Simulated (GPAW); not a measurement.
## AgBr: what the settings do to the optical spectrum

How far do the settings move the optical read-outs of AgBr? The cell comes from an older database entry, whose edges can differ from later determinations, mostly by under a per cent.

Main program and level: GPAW 26.7.0; DFT, LDA, plane-wave PAW (GPAW data sets), scalar-relativistic, RPA, optical limit.

The database entry behind the starting cell differs from later determinations by our own check (about 0.6 % short of the room-temperature cell), so it need not match the best structure at ambient conditions.

### Step 1. The starting structure

Symmetry: Fm-3m, No. 225, cubic system. Conventional cell: a = 5.740 Å, b = 5.740 Å, c = 5.740 Å, α = 90.00°, β = 90.00°, γ = 90.00°. Nearest to Ag lie 6 Br at 2.87 Å. Br has 6 Ag at 2.87 Å nearest. Farther neighbours and most contacts between anions are not listed.

### Step 2. Ground state

First the ground state: is it a metal or has it a gap?

This step: DFT, LDA, plane-wave PAW (GPAW data sets), scalar-relativistic, ground state (GPAW 26.7.0).

Input file gs.py:

```python
from ase import Atoms
from ase.dft.bandgap import bandgap
from gpaw import GPAW, PW, FermiDirac

atoms = Atoms(['Ag', 'Br'],
              cell=[[0.000000000000, 2.870150000000, 2.870150000000],
                    [2.870150000000, 0.000000000000, 2.870150000000],
                    [2.870150000000, 2.870150000000, 0.000000000000]],
              scaled_positions=[[0.000000000000, 0.000000000000, 0.000000000000],
                                [0.500000000000, 0.500000000000, 0.500000000000]],
              pbc=[True, True, True])
atoms.calc = GPAW(mode=PW(450), xc='LDA', kpts={'size': (7, 7, 7), 'gamma': True},
                  occupations=FermiDirac(0.05), maxiter=150, txt='gs.txt')
print('energy (eV)', atoms.get_potential_energy())
print('Fermi level (eV)', atoms.calc.get_fermi_level())
print('valence electrons', atoms.calc.get_number_of_electrons())
print('gap (eV)', bandgap(atoms.calc, output=None)[0])
print('direct gap (eV)', bandgap(atoms.calc, direct=True, output=None)[0])
atoms.calc.write('gs.gpw')
```

Launch:

```bash
OMP_NUM_THREADS=1 python gs.py
```

Numbers of over 12 decimals in the logs are rounded to 6 here.

Log:

```text
__  _  _
 | _ |_)|_||  |
 |__||  | ||/\| - 26.7.0

Versions:
  Python: 3.12.14
  ASE:    3.29.0
  Numpy:  2.5.5
  Scipy:  1.18.1
  Libxc:  7.0.0

Input parameters:
  mode=PW(ecut=450.000000),
  kpts=MonkhorstPack(size=(7, 7, 7), gamma=True),
  maxiter=150,
  occupations=Occupations(name='fermi-dirac', width=0.05, fixmagmom=False),
  xc=XC(name='LDA')

Diagonalizing LCAO Hamiltonian
Converting LCAO to pw mode

[...]
|         14 |        13.700 |     0.000 |
|         15 |        13.700 |     0.000 |

Gap: 0.440 eV
Transition (v -> c):
  (s=0, k=19, n=11, [0.43, 0.43, 0.43]) -> (s=0, k=0, n=12, [0.00, 0.00, 0.00])
Direct/indirect transitions are different
Direct gap: 2.321 eV
Transition at: (s=0, k=0, n=11, [0.00, 0.00, 0.00])

--- standard output ---
energy (eV) -6.456946
Fermi level (eV) 4.083956
valence electrons 24.0
gap (eV) 0.440050
direct gap (eV) 2.320934
[key lines of the parts left out:]
Converged in 8 steps
Free energy:      -6.457061
dipole moment: (-17.674378, -17.674378, -17.674378)  # |e|*Ang
```

Wall time 5.2 s (1 thread of Arm Neoverse V1, shared host); peak memory 0.13 GiB.

Numbers from this step:

| Property | Result |
| --- | --- |
| energy | -6.457 eV |
| Fermi energy | 4.084 eV |
| gap on the k-mesh | 0.4400 eV |
| direct gap on the mesh | 2.321 eV |
| electrons | 24 |

There is a gap, 0.44 eV on this mesh (points off the mesh can give less), so no carriers' term is needed.

### Step 3. Bands for the response

At the fixed density, many empty bands are solved on the mesh of the response, since the spectrum sums over them.

This step: DFT, LDA, plane-wave PAW (GPAW data sets), scalar-relativistic, bands at fixed density (GPAW 26.7.0).

Input file nscf.py:

```python
from ase.dft.bandgap import bandgap
from gpaw import GPAW, FermiDirac

calc = GPAW('gs.gpw').fixed_density(kpts={'size': (12, 12, 12), 'gamma': True}, nbands=43, convergence={'bands': 37},
                                    occupations=FermiDirac(0.001), txt='nscf.txt')
print('gap (eV)', bandgap(calc, output=None)[0])
print('direct gap (eV)', bandgap(calc, direct=True, output=None)[0])
print('top band over the Fermi level (eV)', min(calc.get_eigenvalues(kpt=k)[36] for k in range(len(calc.get_ibz_k_points()))) - calc.get_fermi_level())
calc.write('full.gpw', mode='all')
```

Launch:

```bash
OMP_NUM_THREADS=1 python nscf.py
```

Log:

```text
Diagonalizing LCAO Hamiltonian
Converting LCAO to pw mode
convergence criteria:
- Maximum integral of absolute [eigenst]ate change: 4e-08 eV^2 / valence electron
maximum number of iterations: 150

SCF iterations
|iter     |      energy | eigst |  dens |
|iter:   1||             | +3.36 |       |
|iter:   2||             | +1.88 |       |
|iter:   3||             | +0.85 |       |
[...]
|iter:  13||             | -6.66 |       |
|iter:  14||             | -7.15 |       |
|iter:  15||             | -7.69c|       |
SCF steps: 15
  __  _  _
 | _ |_)|_||  |
 |__||  | ||/\| - 26.7.0

Versions:
  Python: 3.12.14
  ASE:    3.29.0
  Numpy:  2.5.5
  Scipy:  1.18.1
  Libxc:  7.0.0

Input parameters:
  mode=PW(ecut=450.000000),
  convergence={'bands': 37},
  gpts=array([20, 20, 20]),
  kpts=MonkhorstPack(size=(12, 12, 12), gamma=True),
  maxiter=150,
  nbands=43,
  occupations=Occupations(name='fermi-dirac', width=0.001, fixmagmom=False),
  parallel={},
  xc=XC(name='LDA')

--- standard output ---
gap (eV) 0.364833
direct gap (eV) 2.320934
top band over the Fermi level (eV) 31.863380
```

Run time: 60 s. Hardware: 1 thread; peak memory 0.2 GiB.

Numbers from this step:

| Item | Value |
| --- | --- |
| gap on the k-mesh | 0.3648 eV |

### Step 4. Dielectric function, RPA

Transitions between filled and empty bands, summed over the zone, give the optical response, so mesh, band count and broadening shape it.

The induced potential is part of this response.

This step: DFT, LDA, plane-wave PAW (GPAW data sets), scalar-relativistic, RPA, optical limit (GPAW 26.7.0).

Input file df.py:

```python
from gpaw.response.df import DielectricFunction

df = DielectricFunction('full.gpw', frequencies={'type': 'nonlinear', 'domega0': 0.03, 'omega2': 8},
                        ecut=50,
                        eta=0.2,
                        nbands=37,
                        txt='df.txt')
for direction in ['x']:
    df.get_dielectric_function(xc='RPA', direction=direction, filename=f'df_{direction}.csv')
```

Launch:

```bash
OMP_NUM_THREADS=1 python df.py
```

Log:

```text
Using integrator: PointIntegrator
NonLinearFrequencyDescriptor(from 0.000 to 92.916 eV, 534 points)
Nonperiodic BCs:  [False False False]
Using integrator: PointIntegrator
NonLinearFrequencyDescriptor(from 0.000 to 92.916 eV, 534 points)
Nonperiodic BCs:  [False False False]

Calculating chi0 body with:
    Ground state adapter containing:
    Number of spins: 1
    Number of kpoints: 1728
    Number of irreducible kpoints: 72
    Number of completely occupied states: 12
    Number of partially occupied states: 12

    Linear response parametrization:
    q_c: [0.0, 0.0, 0.0]
[...]
Calculating chi0 optical extensions with:
    Ground state adapter containing:
    Number of spins: 1
    Number of kpoints: 1728
    Number of irreducible kpoints: 72
    Number of completely occupied states: 12
    Number of partially occupied states: 12

    Linear response parametrization:
    Number of frequency points: 534
    Planewave cutoff: 50.0
    Number of bands: 37
    Number of planewaves: 27
    Broadening (eta): 0.2
Integrating chi0 head and wings.

Symmetries of q_c:
    Direct symmetries (Uq -> q): 48
    Indirect symmetries (TUq -> q): 0
In total 48 allowed symmetries.

72 groups of equivalent kpoints. 95.833333% reduction.

Integral kind: spectral function wings
```

Run time: 9.3 s. Hardware: 1 thread; peak memory 0.24 GiB.

Numbers from this step:

- electronic dielectric constant ε∞, mean over x, y and z (by symmetry where fewer were run): 6.276
- main peak of Im epsilon, first axis: 4.304 eV

Values under the direct gap are tails of Lorentzian lines. The Im ε, E ∥ x by photon energy; read off at these points:

photon energy (eV), Im ε, E ∥ x and a bar:
```
      0.0        0.0 
      1.0        0.1 
      2.0        0.5 #
      3.0        3.4 ##########
      4.0        9.3 ###########################
      4.3       10.4 ##############################
      5.0        5.9 #################
      6.0        4.5 #############
      7.0        3.5 ##########
      8.0        4.0 ###########
      9.0        2.9 ########
     10.0        2.8 ########
     11.0        2.2 ######
     12.0        1.9 #####
     13.0        1.2 ###
     14.0        0.9 ###
     15.0        0.8 ##
     16.0        0.8 ##
     17.0        0.7 ##
     18.0        0.7 ##
     19.0        0.7 ##
     20.0        0.7 ##
     21.0        0.7 ##
     22.0        0.5 #
     23.0        0.4 #
     24.0        0.4 #
     25.0        0.4 #
     26.0        0.3 #
     27.0        0.4 #
     28.0        0.4 #
     29.0        0.4 #
```

The Im ε, E ∥ x has its highest peak at 4.29 eV. 

### Step 5. Local-field cutoff, 20 eV

The size of the dielectric matrix is changed.

df.py: that of step 4 with these lines changed.

```diff
@@ -3,3 +3,3 @@
 df = DielectricFunction('full.gpw', frequencies={'type': 'nonlinear', 'domega0': 0.03, 'omega2': 8},
-                        ecut=50,
+                        ecut=20,
                         eta=0.2,
```

Launch:

```bash
OMP_NUM_THREADS=1 python df.py
```

Log:

```text
Using integrator: PointIntegrator
NonLinearFrequencyDescriptor(from 0.000 to 92.916 eV, 534 points)
Nonperiodic BCs:  [False False False]
Using integrator: PointIntegrator
NonLinearFrequencyDescriptor(from 0.000 to 92.916 eV, 534 points)
Nonperiodic BCs:  [False False False]

Calculating chi0 body with:
    Ground state adapter containing:
    Number of spins: 1
    Number of kpoints: 1728
    Number of irreducible kpoints: 72
    Number of completely occupied states: 12
    Number of partially occupied states: 12

    Linear response parametrization:
    q_c: [0.0, 0.0, 0.0]
[...]
Calculating chi0 optical extensions with:
    Ground state adapter containing:
    Number of spins: 1
    Number of kpoints: 1728
    Number of irreducible kpoints: 72
    Number of completely occupied states: 12
    Number of partially occupied states: 12

    Linear response parametrization:
    Number of frequency points: 534
    Planewave cutoff: 20.0
    Number of bands: 37
    Number of planewaves: 15
    Broadening (eta): 0.2
Integrating chi0 head and wings.

Symmetries of q_c:
    Direct symmetries (Uq -> q): 48
    Indirect symmetries (TUq -> q): 0
In total 48 allowed symmetries.

72 groups of equivalent kpoints. 95.833333% reduction.

Integral kind: spectral function wings
```

Run time: 9.5 s. Hardware: 1 thread; peak memory 0.22 GiB.

The local-field cutoff is low, so local fields may not be converged.

The runs together. Table of Im ε by photon energy; read off at these points:

| photon energy (eV) | base run | local-field cutoff, 20 eV |
| --- | --- | --- |
| 0.0 | 0 | 0 |
| 1.0 | 0.118 | 0.118 |
| 2.0 | 0.501 | 0.503 |
| 3.0 | 3.37 | 3.39 |
| 4.0 | 9.28 | 9.21 |
| 4.3 | 10.4 | 10.3 |
| 5.0 | 5.90 | 5.85 |
| 6.0 | 4.47 | 4.48 |
| 7.0 | 3.51 | 3.53 |
| 8.0 | 3.97 | 4.00 |
| 9.0 | 2.89 | 2.90 |
| 10.0 | 2.81 | 2.81 |
| 11.0 | 2.17 | 2.17 |
| 12.0 | 1.88 | 1.88 |
| 13.0 | 1.17 | 1.19 |
| 14.0 | 0.870 | 0.881 |
| 15.0 | 0.835 | 0.845 |
| 16.0 | 0.832 | 0.843 |
| 17.0 | 0.656 | 0.669 |
| 18.0 | 0.667 | 0.681 |
| 19.0 | 0.670 | 0.682 |
| 20.0 | 0.745 | 0.763 |
| 21.0 | 0.657 | 0.685 |
| 22.0 | 0.456 | 0.475 |
| 23.0 | 0.421 | 0.451 |
| 24.0 | 0.423 | 0.445 |
| 25.0 | 0.444 | 0.466 |
| 26.0 | 0.342 | 0.367 |
| 27.0 | 0.421 | 0.448 |
| 28.0 | 0.409 | 0.431 |
| 29.0 | 0.397 | 0.408 |

ε∞ stays at 6.28 and the main peak stays at 4.30 eV, at about the same cost with the bands' step included (this step alone took 9.5 s, against 9.3 s).

### Step 6. Bootstrap kernel with scissors of 2 eV

The bootstrap kernel takes its long-range strength from the dielectric function itself, with no typed parameter.

This step: DFT, LDA, plane-wave PAW (GPAW data sets), scalar-relativistic, linear-response TDDFT with the bootstrap kernel, optical limit (GPAW 26.7.0).

Input file df.py:

```python
from gpaw.response.df import DielectricFunction

df = DielectricFunction('full.gpw', frequencies={'type': 'nonlinear', 'domega0': 0.03, 'omega2': 8},
                        ecut=50,
                        eta=0.2,
                        nbands=37,
                        eshift=2,
                        txt='df.txt')
for direction in ['x']:
    df.get_dielectric_function(xc='Bootstrap', direction=direction, filename=f'df_{direction}.csv')
```

Launch:

```bash
OMP_NUM_THREADS=1 python df.py
```

Log:

```text
Using integrator: PointIntegrator
NonLinearFrequencyDescriptor(from 0.000 to 92.916 eV, 534 points)
Nonperiodic BCs:  [False False False]
Using integrator: PointIntegrator
NonLinearFrequencyDescriptor(from 0.000 to 92.916 eV, 534 points)
Nonperiodic BCs:  [False False False]

Calculating chi0 body with:
    Ground state adapter containing:
    Number of spins: 1
    Number of kpoints: 1728
    Number of irreducible kpoints: 72
    Number of completely occupied states: 12
    Number of partially occupied states: 12

    Linear response parametrization:
    q_c: [0.0, 0.0, 0.0]
[...]
Calculating chi0 optical extensions with:
    Ground state adapter containing:
    Number of spins: 1
    Number of kpoints: 1728
    Number of irreducible kpoints: 72
    Number of completely occupied states: 12
    Number of partially occupied states: 12

    Linear response parametrization:
    Number of frequency points: 534
    Planewave cutoff: 50.0
    Number of bands: 37
    Number of planewaves: 27
    Broadening (eta): 0.2
Integrating chi0 head and wings.

Symmetries of q_c:
    Direct symmetries (Uq -> q): 48
    Indirect symmetries (TUq -> q): 0
In total 48 allowed symmetries.

72 groups of equivalent kpoints. 95.833333% reduction.

Integral kind: spectral function wings
```

It took 9.4 s on 1 thread; peak memory 0.24 GiB.

Numbers from this step:

```
electronic dielectric constant ε∞, mean over x, y and z (by symmetry where fewer were run) : 5.613
main peak of Im epsilon, first axis                                                        : 5.835 eV
```

The runs together. Im ε against photon energy; read off at these points:

| photon energy (eV) | base run | bootstrap kernel with scissors of 2 eV |
| --- | --- | --- |
| 0.0 | 0 | 0 |
| 1.0 | 0.118 | 0.0462 |
| 2.0 | 0.501 | 0.113 |
| 3.0 | 3.37 | 0.259 |
| 4.0 | 9.28 | 0.983 |
| 4.3 | 10.4 | 2.25 |
| 5.0 | 5.90 | 7.17 |
| 5.8 | 4.38 | 13.7 |
| 6.0 | 4.47 | 13.1 |
| 7.0 | 3.51 | 5.05 |
| 8.0 | 3.97 | 4.07 |
| 9.0 | 2.89 | 3.40 |
| 10.0 | 2.81 | 3.69 |
| 11.0 | 2.17 | 2.73 |
| 12.0 | 1.88 | 2.59 |
| 13.0 | 1.17 | 1.97 |
| 14.0 | 0.870 | 1.69 |
| 15.0 | 0.835 | 1.06 |
| 16.0 | 0.832 | 0.808 |
| 17.0 | 0.656 | 0.789 |
| 18.0 | 0.667 | 0.786 |
| 19.0 | 0.670 | 0.632 |
| 20.0 | 0.745 | 0.644 |
| 21.0 | 0.657 | 0.663 |
| 22.0 | 0.456 | 0.727 |
| 23.0 | 0.421 | 0.633 |
| 24.0 | 0.423 | 0.441 |
| 25.0 | 0.444 | 0.415 |
| 26.0 | 0.342 | 0.419 |
| 27.0 | 0.421 | 0.438 |
| 28.0 | 0.409 | 0.340 |
| 29.0 | 0.397 | 0.420 |

ε∞ goes from 6.28 to 5.61 and the main peak goes from 4.30 to 5.83 eV, at about the same cost with the bands' step included (this step alone took 9.4 s, against 9.3 s). Kernel and scissors change together here, so their effects are mixed.

### Step 7. ALDA kernel

The adiabatic LDA kernel adds short-range exchange and correlation to the response; in crystals it binds no excitons.

This step: DFT, LDA, plane-wave PAW (GPAW data sets), scalar-relativistic, linear-response TDDFT with the ALDA kernel, optical limit (GPAW 26.7.0).

Input file df.py:

```python
from gpaw.response.df import DielectricFunction

df = DielectricFunction('full.gpw', frequencies={'type': 'nonlinear', 'domega0': 0.03, 'omega2': 8},
                        ecut=50,
                        eta=0.2,
                        nbands=37,
                        txt='df.txt')
for direction in ['x']:
    df.get_dielectric_function(xc='ALDA', direction=direction, filename=f'df_{direction}.csv')
```

Launch:

```bash
OMP_NUM_THREADS=1 python df.py
```

Log:

```text
Using integrator: PointIntegrator
NonLinearFrequencyDescriptor(from 0.000 to 92.916 eV, 534 points)
Nonperiodic BCs:  [False False False]
Using integrator: PointIntegrator
NonLinearFrequencyDescriptor(from 0.000 to 92.916 eV, 534 points)
Nonperiodic BCs:  [False False False]

Calculating chi0 body with:
    Ground state adapter containing:
    Number of spins: 1
    Number of kpoints: 1728
    Number of irreducible kpoints: 72
    Number of completely occupied states: 12
    Number of partially occupied states: 12

    Linear response parametrization:
    q_c: [0.0, 0.0, 0.0]
[...]
Calculating chi0 optical extensions with:
    Ground state adapter containing:
    Number of spins: 1
    Number of kpoints: 1728
    Number of irreducible kpoints: 72
    Number of completely occupied states: 12
    Number of partially occupied states: 12

    Linear response parametrization:
    Number of frequency points: 534
    Planewave cutoff: 50.0
    Number of bands: 37
    Number of planewaves: 27
    Broadening (eta): 0.2
Integrating chi0 head and wings.

Symmetries of q_c:
    Direct symmetries (Uq -> q): 48
    Indirect symmetries (TUq -> q): 0
In total 48 allowed symmetries.

72 groups of equivalent kpoints. 95.833333% reduction.

Integral kind: spectral function wings
```

It took 11 s on 1 thread; peak memory 0.51 GiB.

Read-outs, printed or worked out from the files:

| Property | Result |
| --- | --- |
| electronic dielectric constant ε∞, mean over x, y and z (by symmetry where fewer were run) | 6.386 |
| main peak of Im epsilon, first axis | 4.302 eV |

The runs together. Im ε against photon energy; read off at these points:

| photon energy (eV) | base run | ALDA kernel |
| --- | --- | --- |
| 0.0 | 0 | 0 |
| 1.0 | 0.118 | 0.120 |
| 2.0 | 0.501 | 0.510 |
| 3.0 | 3.37 | 3.44 |
| 4.0 | 9.28 | 9.38 |
| 4.3 | 10.4 | 10.5 |
| 5.0 | 5.90 | 5.93 |
| 6.0 | 4.47 | 4.56 |
| 7.0 | 3.51 | 3.61 |
| 8.0 | 3.97 | 4.14 |
| 9.0 | 2.89 | 3.16 |
| 10.0 | 2.81 | 3.09 |
| 11.0 | 2.17 | 2.27 |
| 12.0 | 1.88 | 1.89 |
| 13.0 | 1.17 | 1.15 |
| 14.0 | 0.870 | 0.886 |
| 15.0 | 0.835 | 0.862 |
| 16.0 | 0.832 | 0.861 |
| 17.0 | 0.656 | 0.693 |
| 18.0 | 0.667 | 0.712 |
| 19.0 | 0.670 | 0.753 |
| 20.0 | 0.745 | 0.749 |
| 21.0 | 0.657 | 0.643 |
| 22.0 | 0.456 | 0.456 |
| 23.0 | 0.421 | 0.447 |
| 24.0 | 0.423 | 0.433 |
| 25.0 | 0.444 | 0.453 |
| 26.0 | 0.342 | 0.354 |
| 27.0 | 0.421 | 0.432 |
| 28.0 | 0.409 | 0.393 |
| 29.0 | 0.397 | 0.364 |

ε∞ goes from 6.28 to 6.39 and the main peak stays at 4.30 eV, at about the same cost with the bands' step included (this step alone took 11 s, against 9.3 s).

(Continued in part 2 of 2.)

[Machine, clock and banner lines and Python warnings are left out of the logs.]

[Logs are printed without paths, hosts, clocks, repeated set-up lines and the standing remarks that a program may print on its own settings, such as how far it seeks lower states.]

[Hosts, paths, dates, database ids (printed as entryN), source tags and the programs' standing remarks are cut or masked in the printed files.]
